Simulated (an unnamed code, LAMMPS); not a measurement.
# Glassy 67P2O5-20BaO-13Al2O3 (mol %) (86 atoms): from LDA to hybrid functionals

What does exact exchange change in glassy 67P2O5-20BaO-13Al2O3 (mol %) (86 atoms)?

Main program and level: unnamed code; Kohn-Sham DFT, PBE, PAW (set soft_2), plane waves.

## (1) The starting structure

The cell holds 86 atoms: 20 P, 3 Ba, 4 Al and 59 O. Its edges and angles: a = 10.771 Å, b = 10.771 Å, c = 10.771 Å, α = 90.0°, β = 90.0°, γ = 90.0°. 86 atoms (20 P, 3 Ba, 4 Al, 59 O) placed at random at 2.81 g/cm³, melted at 4000 K for 10 ps at fixed volume with the Morse and Coulomb pair potential with partial charges (Pedone, Malavasi, Menziani, Cormack and Segre, J. Phys. Chem. B 110, 11780 (2006)). Quenched from 4000 K to 300 K at 20 K/ps and fixed volume, held 10 ps at zero pressure, then minimised at fixed cell.

Before any run, some limits are plain. The quench rate of 20 K/ps far exceeds what a furnace or splat quench reaches, so expect more defects and frozen-in strain than in a real sample. The starting topology of bonds comes from the classical model, and needn't be the one that DFT or experiment would give. Only the Γ point is sampled, in a cell whose shortest periodic width is 11 Å. No spin–orbit coupling is included, so levels derived from the heavy atoms are approximate.

## (2) The classical run that made the cell

A classical potential makes the cell.

This step: classical MD, Morse and Coulomb pair potential with partial charges (Pedone, Malavasi, Menziani, Cormack and Segre, J. Phys. Chem. B 110, 11780 (2006)) (LAMMPS 22 Jul 2025 - Update 4).

The input, in.lmp:

```
# melt-quench of P20Ba3Al4O59
units metal
atom_style charge
boundary p p p
region box block 0 10.7113 0 10.7113 0 10.7113
create_box 4 box
mass 1 30.9738   # P
mass 2 137.3270   # Ba
mass 3 26.9815   # Al
mass 4 15.9990   # O
create_atoms 1 random 20 781905 NULL overlap 1.5 maxtry 2000
create_atoms 2 random 3 781912 NULL overlap 1.5 maxtry 2000
create_atoms 3 random 4 781919 NULL overlap 1.5 maxtry 2000
create_atoms 4 random 59 781926 NULL overlap 1.5 maxtry 2000
pair_style hybrid/overlay pedone 5.5 coul/long 8.0
pair_coeff * * coul/long
pair_coeff 1 4 pedone 0.831326 2.585833 1.800790 1   # P-O
pair_coeff 2 4 pedone 0.065011 1.547596 3.393410 5   # Ba-O
pair_coeff 3 4 pedone 0.361581 1.900442 2.164818 0.9   # Al-O
pair_coeff 4 4 pedone 0.042395 1.379316 3.618701 22   # O-O
set type 1 charge 3
set type 2 charge 1.2
set type 3 charge 1.8
set type 4 charge -1.2
kspace_style pppm 1.0e-4
neigh_modify delay 0 every 1 check yes
thermo_style custom step time temp pe press density
thermo_modify norm yes
timestep 0.002
thermo 100
min_style cg
minimize 1e-4 1e-4 200 2000
reset_timestep 0
velocity all create 4000 781906 mom yes dist gaussian
# [... 14 lines left out ...]
thermo 1666
fix md all npt temp 300 300 0.2 iso 0 0 2
run 5000 post no
unfix md
thermo 100
min_style cg
minimize 0 1e-3 2000 20000
write_dump all custom glass.dump id type xs ys zs modify sort id
```

Run with:

```console
lmp -in in.lmp -log none -nocite
```

Numbers of over 12 decimals in the logs are rounded to 6 here.

Output:

```text
LAMMPS (22 Jul 2025 - Update 4)
Created orthogonal box = (0 0 0) to (10.7113 10.7113 10.7113)
Created 20 atoms
Created 3 atoms
Created 4 atoms
Created 59 atoms
PPPM initialization ...
  G vector (1/distance) = 0.38386626
  grid = 12 12 12
  estimated relative force accuracy = 6.9267614e-05
   Step          Time           Temp          PotEng         Press         Density
         0   0              0             -6.8393497      391996.61      2.815006
        87   0.174          0             -20.489114      24015.264      2.815006
87 steps with 86 atoms
Minimization stats:
  Stopping criterion = energy tolerance
  Energy initial, next-to-last, final =
      -6.8393497004179   -20.487367115364  -20.4891139630561
  Force two-norm initial, final = 303.45725 4.0981705
  Iterations, force evaluations = 87 124
   Step          Time           Temp          PotEng         Press         Density
[... 12 lines left out ...]
[... 1 line left out ...]
5000 steps with 86 atoms
   Step          Time           Temp          PotEng         Press         Density
[... 12 lines left out ...]
92500 steps with 86 atoms
   Step          Time           Temp          PotEng         Press         Density
[... 3 lines left out ...]
    103292   206.584        302.80796     -20.659368      664.74333      2.769649
    103500   207            262.61257     -20.651229     -3769.2528      2.7681404
5000 steps with 86 atoms
   Step          Time           Temp          PotEng         Press         Density
    103500   207            262.61257     -20.651228     -3768.9899      2.7681404
    103527   207.054        262.61257     -20.691965     -995.86951      2.7681404
27 steps with 86 atoms
Minimization stats:
  Stopping criterion = linesearch alpha is zero
  Energy initial, next-to-last, final =
     -20.6512284716101  -20.6919647980002  -20.6919647980002
  Force two-norm initial, final = 17.454296 0.4955077
  Iterations, force evaluations = 27 87
```

## (3) Plane-wave single point

This run is the reference for what follows, at a cutoff of 420 eV.

The input, input.yaml:

```yaml
crystal:
  lattice:
    - [10.77141, 0.0, 0.0]
    - [0.0, 10.77141, 0.0]
    - [0.0, 0.0, 10.77141]
  atoms:
    - { symbol: P, position: [0.07407, 0.69339, 0.23456] }
    - { symbol: P, position: [0.81905, 0.10532, 0.76899] }
    - { symbol: P, position: [0.21983, 0.94507, 0.4411] }
    - { symbol: P, position: [0.12817, 0.23153, 0.04379] }
    - { symbol: P, position: [0.20863, 0.005, 0.88252] }
    - { symbol: P, position: [0.03705, 0.3251, 0.44305] }
    - { symbol: P, position: [0.62757, 0.00762, 0.15503] }
    - { symbol: P, position: [0.51261, 0.72726, 0.9379] }
    - { symbol: P, position: [0.79791, 0.78153, 0.56813] }
    - { symbol: P, position: [0.47659, 0.54721, 0.46054] }
    - { symbol: P, position: [0.53003, 0.52754, 0.7349] }
    - { symbol: P, position: [0.43902, 0.09305, 0.54629] }
    - { symbol: P, position: [0.86146, 0.94881, 0.99703] }
    - { symbol: P, position: [0.83992, 0.35973, 0.64904] }
    - { symbol: P, position: [0.19062, 0.56911, 0.46543] }
    - { symbol: P, position: [0.61402, 0.29395, 0.14764] }
    - { symbol: P, position: [0.78292, 0.01617, 0.39537] }
    - { symbol: P, position: [0.34962, 0.40189, 0.10714] }
    - { symbol: P, position: [0.39472, 0.27537, 0.76512] }
    - { symbol: P, position: [0.24497, 0.76617, 0.02285] }
    - { symbol: Ba, position: [0.84101, 0.55982, 0.94599] }
    - { symbol: Ba, position: [0.12778, 0.49732, 0.80406] }
    - { symbol: Ba, position: [0.77398, 0.55274, 0.27474] }
    - { symbol: Al, position: [0.59078, 0.91945, 0.72781] }
    - { symbol: Al, position: [0.02314, 0.92345, 0.66451] }
    - { symbol: Al, position: [0.03555, 0.03019, 0.23702] }
    - { symbol: Al, position: [0.63098, 0.28312, 0.44333] }
    - { symbol: O, position: [0.25666, 0.28826, 0.77158] }
    - { symbol: O, position: [0.11718, 0.93934, 0.53817] }
    - { symbol: O, position: [0.74474, 0.12864, 0.46854] }
    - { symbol: O, position: [0.61338, 0.68113, 0.02023] }
    - { symbol: O, position: [0.31931, 0.0391, 0.49151] }
    - { symbol: O, position: [0.28457, 0.8218, 0.43439] }
    - { symbol: O, position: [0.54406, 0.84531, 0.86558] }
    - { symbol: O, position: [0.23087, 0.90409, 0.98345] }
    - { symbol: O, position: [0.12857, 0.63057, 0.35201] }
    - { symbol: O, position: [0.51175, 0.57616, 0.6004] }
    - { symbol: O, position: [0.16899, 0.12195, 0.95635] }
    - { symbol: O, position: [0.91871, 0.805, 0.63626] }
    - { symbol: O, position: [0.61675, 0.15005, 0.13083] }
    - { symbol: O, position: [0.47787, 0.34121, 0.13877] }
    - { symbol: O, position: [0.69691, 0.36567, 0.06433] }
    - { symbol: O, position: [0.5105, 0.15984, 0.44552] }
    - { symbol: O, position: [0.32006, 0.01852, 0.80257] }
    - { symbol: O, position: [0.30637, 0.47834, 0.21385] }
    - { symbol: O, position: [0.13098, 0.43526, 0.46512] }
    - { symbol: O, position: [0.33316, 0.5542, 0.46177] }
    - { symbol: O, position: [0.1682, 0.97797, 0.31359] }
    - { symbol: O, position: [0.78625, 0.89658, 0.47468] }
    - { symbol: O, position: [0.51434, 0.41158, 0.45016] }
    - { symbol: O, position: [0.0746, 0.16866, 0.1563] }
    - { symbol: O, position: [0.50935, 0.94306, 0.13724] }
    - { symbol: O, position: [0.04341, 0.31822, 0.97718] }
    - { symbol: O, position: [0.51027, 0.98576, 0.60311] }
    - { symbol: O, position: [0.68616, 0.99686, 0.28741] }
    - { symbol: O, position: [0.35874, 0.47437, 0.98908] }
    - { symbol: O, position: [0.44555, 0.41045, 0.73566] }
    - { symbol: O, position: [0.49572, 0.63178, 0.82691] }
    - { symbol: O, position: [0.72904, 0.35879, 0.56141] }
    - { symbol: O, position: [0.10216, 0.95912, 0.80256] }
    - { symbol: O, position: [0.85924, 0.05981, 0.9011] }
    - { symbol: O, position: [0.9513, 0.32154, 0.5607] }
    - { symbol: O, position: [0.95304, 0.36573, 0.34026] }
    - { symbol: O, position: [0.42501, 0.19571, 0.64754] }
    - { symbol: O, position: [0.9888, 0.7941, 0.27856] }
    - { symbol: O, position: [0.10777, 0.20775, 0.43268] }
    - { symbol: O, position: [0.86197, 0.82929, 0.92947] }
    - { symbol: O, position: [0.65869, 0.30786, 0.28159] }
    - { symbol: O, position: [0.90315, 0.04134, 0.32859] }
    - { symbol: O, position: [0.54276, 0.62293, 0.36726] }
    - { symbol: O, position: [0.24925, 0.29998, 0.08299] }
    - { symbol: O, position: [0.3843, 0.74015, 0.00209] }
    - { symbol: O, position: [0.79647, 0.66175, 0.49982] }
    - { symbol: O, position: [0.7375, 0.96616, 0.07066] }
    - { symbol: O, position: [0.65687, 0.4863, 0.76726] }
    - { symbol: O, position: [0.8975, 0.46583, 0.7166] }
    - { symbol: O, position: [0.18189, 0.74218, 0.14908] }
    - { symbol: O, position: [0.46227, 0.23437, 0.87847] }
    - { symbol: O, position: [0.68977, 0.80385, 0.65702] }
    - { symbol: O, position: [0.17272, 0.6942, 0.92919] }
    - { symbol: O, position: [0.96756, 0.96625, 0.08606] }
    - { symbol: O, position: [0.82074, 0.24487, 0.73894] }
    - { symbol: O, position: [0.99913, 0.60518, 0.15645] }
    - { symbol: O, position: [0.69196, 0.0471, 0.75751] }
    - { symbol: O, position: [0.1588, 0.62217, 0.58902] }
    - { symbol: O, position: [0.90844, 0.04531, 0.67938] }
kpoints:
  mp_grid: { grid: [1, 1, 1] }
hamiltonian:
  xc: pbe
scf:
  occupations: { method: fixed }
output:
  forces: true
  stress: true
  populations: true
  dos:
    method: { smearing: { sigma: 0.08 } }
    de: 0.1
    projected: { site_lists: { Al: [Al], Ba: [Ba], O: [O], P: [P] } }
  eigenvalues: true
  write_density: true
  write_potential: true
  volumetric_format: npy
```

Run with:

```console
dft run input.yaml --threads 4 --pin off --max-ram 8192MiB --backend cpu --events-out ev --progress --plain --runs-dir out
```

Output:

```text
Engine: dft, aarch64-unknown-linux-gnu
Pseudopotentials: kind: paw
Pseudopotential: P, paw, valence charge 5, recommended cutoff 420 eV (normal), P.paw
Pseudopotential: Ba, paw, valence charge 10, recommended cutoff 420 eV (normal), Ba.paw
Pseudopotential: Al, paw, valence charge 3, recommended cutoff 420 eV (normal), Al.paw
Pseudopotential: O, paw, valence charge 6, recommended cutoff 420 eV (normal), O.paw
[... 5 lines on functional and potentials left out ...]
Crystal: 86 atoms, lattice volume = 1249.734 Å³
Basis set: ecut = 420 eV, 24303 PW (Γ), exchange–correlation on 144×144×144 points (8 copies of the dense FFT grid, shifted against one another)
Bands: 334, of which v1, the nominal top of the filled ones, is band 248 counted from 1 (247 counted from 0)
Symmetry: 1 space group operations
Space group: P1 (ITA 1), of the structure as read, at distance tolerance 1.1e-4 Å
k-points: 1
[... 9 lines on functional and potentials left out ...]
Initial density: superposition of atomic densities (neutral atoms: chi_scale 0, normalization atom), corrected by the library's trained network
Initial wavefunctions: pseudopotential atomic-orbital guess
Functional: x = pbe(κ = 0.804, μ = 0.219515), c = pbe(β = 0.066725)
SCF iter   1: F=—  HF=-68630.555957 eV  |F-HF|=—  |Δ(HF+E_count)|=         —  Δρ=4.06e-3  dr2=2.96e-1  ethr=1.77e-3  ⟨swp⟩=7.0  Hψ=1346  notcnv=0  defer=84
preconditioner: auto → Resta (q_TF=auto, 2.339 Å⁻¹)  ε∞=3.1  [insulator: Δε(μ)=3.187 eV  Ē_g=16.210 eV  n_scr=256 (ndim 8)  ℏωp=23.3 eV  f_vac=0.186  ε∞_Penn≈3.1]
SCF iter   2: F=—  HF=-68630.504837 eV  |F-HF|=—  |Δ(HF+E_count)|=   5.11e-2  Δρ=2.21e-3  dr2=6.78e-2  ethr=5.98e-5  ⟨swp⟩=3.0  Hψ=597  notcnv=0  defer=84
SCF iter   3: F=—  HF=-68630.494751 eV  |F-HF|=—  |Δ(HF+E_count)|=   1.01e-2  Δρ=9.31e-4  dr2=2.34e-2  ethr=1.37e-5  ⟨swp⟩=3.0  Hψ=449  notcnv=0  defer=84
SCF iter   4: F=—  HF=-68630.488389 eV  |F-HF|=—  |Δ(HF+E_count)|=   6.36e-3  Δρ=3.97e-4  dr2=2.09e-3  ethr=4.73e-6  ⟨swp⟩=4.0  Hψ=466  notcnv=0  defer=84
SCF iter   5: F=—  HF=-68630.488125 eV  |F-HF|=—  |Δ(HF+E_count)|=   2.64e-4  Δρ=2.03e-4  dr2=4.43e-4  ethr=4.22e-7  ⟨swp⟩=3.0  Hψ=578  notcnv=0  defer=84
SCF iter   6: F=—  HF=-68630.488124 eV  |F-HF|=—  |Δ(HF+E_count)|=   1.00e-6  Δρ=6.43e-5  dr2=4.21e-5  ethr=8.93e-8  ⟨swp⟩=3.0  Hψ=501  notcnv=0  defer=84
SCF iter   7: F=—  HF=-68630.489349 eV  |F-HF|=—  |Δ(HF+E_count)|=   1.22e-3  Δρ=2.63e-5  dr2=7.61e-6  ethr=8.49e-9  ⟨swp⟩=3.0  Hψ=472  notcnv=0  defer=84
SCF iter   8: F=—  HF=-68630.489351 eV  |F-HF|=—  |Δ(HF+E_count)|=   1.73e-6  Δρ=1.05e-5  dr2=1.32e-6  ethr=1.54e-9  ⟨swp⟩=3.0  Hψ=495  notcnv=0  defer=84
SCF iter   9: F=—  HF=-68630.489351 eV  |F-HF|=—  |Δ(HF+E_count)|=   4.55e-7  Δρ=3.13e-6  dr2=1.33e-7  ethr=2.66e-10  ⟨swp⟩=2.0  Hψ=459  notcnv=0  defer=84
SCF iter  10: F=-68630.489351 eV  HF=-68630.489351 eV  |F-HF|=1.45e-8  |Δ(HF+E_count)|=   6.28e-8  Δρ=1.85e-6  dr2=3.70e-8  ethr=2.02e-11  ⟨swp⟩=35.0  Hψ=4886  notcnv=0
SCF 1 converged in 10 iterations: F = -68630.489351 eV  dr2 = 3.70e-8
  greatest PAW one-centre occupation: 0.955 electrons in one spin orbital (limit 2), on the Ba atom at site 21 (counted from 0), in its partial waves of l = 0
SCF converged after 10 iterations
Free energy (F): -68630.489351 eV
Harris-Foulkes:  -68630.489351 eV  (|F-HF|=1.45e-8)
Internal energy: -68630.489351 eV  (E = F + TS)
E sigma→0 (E₀):  -68630.489351 eV
Fermi energy:    4.228557 eV
--- Per-component energies (eV) ---
  E_band       = -2714.679554
  E_kinetic    = 12688.697611
  E_local      = -35819.523566  (includes V_loc(G=0)·N_el)
  E_nonlocal   = 3654.295078
  E_hartree    = 13274.603602
  E_xc         = -6291.758335
  E_vxc        = -7351.665949  (∫ρ·V_xc dr)
  E_paw        = -38305.198524  (= ΣΔE_a)
  E_vpaw       = -2435.836438  (= ΣTr[D̂ρ^β])
  E_aug_tail   = 0.149718  (compensation charges beyond the density's cutoff)
  E_ewald      = -17831.754936
  E_smearing   = -0.000000  (= −TS)
  E_closure    = 0.000000  (closes the sum)
  Σ components = -68630.489351   (vs F -68630.489351, Δ=0.00e0)
--- Forces (eV/Å), atoms counted from 1 ---
  atom   1  P     -3.78126543     0.81330893    -0.34223875
  atom   2  P     -0.14637336    -3.76741672    -1.69062737
  atom   3  P      0.43193187    -4.86376116    -0.16418972
  atom   4  P     -0.33745697     0.99463623     0.41281906
  atom   5  P      2.01937524     0.67300416    -3.72638291
  atom   6  P     -0.36344905    -1.56501672    -3.09894971
  atom   7  P     -1.23460501    -0.41713857     0.09313151
  atom   8  P      2.54113908     0.05323352    -0.32018087
  atom   9  P     -0.32871280    -0.89105439     0.14031380
  atom  10  P      1.90281972    -1.83135343    -1.78898160
  atom  11  P      1.67201010    -2.84998927     0.39848860
  atom  12  P      0.78868641     0.25500393     0.10775122
  atom  13  P      1.39579129    -1.46941226     0.25080228
  atom  14  P      1.25150207     0.05202131    -3.12467577
[...]
atom  85  O     -0.12574830     0.37661907     0.12369640
  atom  86  O      0.53607789     0.50737467    -0.29555439
  max |Σ_I F_I| component: 5.40e-5 eV/Å
--- Stress (GPa, compression-positive) ---
        3.176908       0.455385      -1.186969
        0.455384       2.517964       0.564598
       -1.186975       0.564599       3.209948
  P = ⅓ Tr σ = 2.9683 GPa (29.683 kbar)
--- Band table (eV) ---
  k-point 0: bands = ["-23.8123", "-23.1452", "-22.4629", "-20.3721", [... 318 levels ...], "12.2371", "12.2620", "12.3035", "12.3709", "12.3823", "12.4155", "12.4679", "12.4816", "12.5143", "12.5230", "12.5858", "12.5917"]
--- Löwdin populations: 86 sites ---
  site symbol       q [e]
     0      P      2.7798
     1      P      2.7085
     2      P      2.7571
[...]
85      O      6.7952
  spilling = 0.017282 (of n_electrons = 496.000000)
```

Wall time 18 s (4 threads of Arm Neoverse V2, shared host); peak memory 1.5 GiB; 70 s of CPU time.

The column dr2 measures how far the density is from self-consistency, as an energy; F and HF (Harris–Foulkes) agree once it is small.

Numbers from this run:

```yaml
free_energy: -68630.4894 eV
free_energy_per_atom: -798.0289 eV/atom
scf_cycles: 10
pressure: 2.968 GPa
r_m_s_force_component: 1.211 eV/Å
longest_force: 5.212 eV/Å
fermi_energy: 4.229 eV
spacing_of_highest_filled_and_lowest_empty_level: 2.63 eV
spilling_of_the_projection: 0.01728
```

The r.m.s. force component of 1.2 eV/Å and the pressure of 3.0 GPa set the scale for the differences below.

[end of part 1 of 4]

[Logs are printed without paths, hosts, clocks, repeated set-up lines and the standing remarks that a program may print on its own settings, such as how far it seeks lower states.]

[Hosts, paths, dates, database ids (printed as entryN), source tags and the programs' standing remarks are cut or masked in the printed files.]
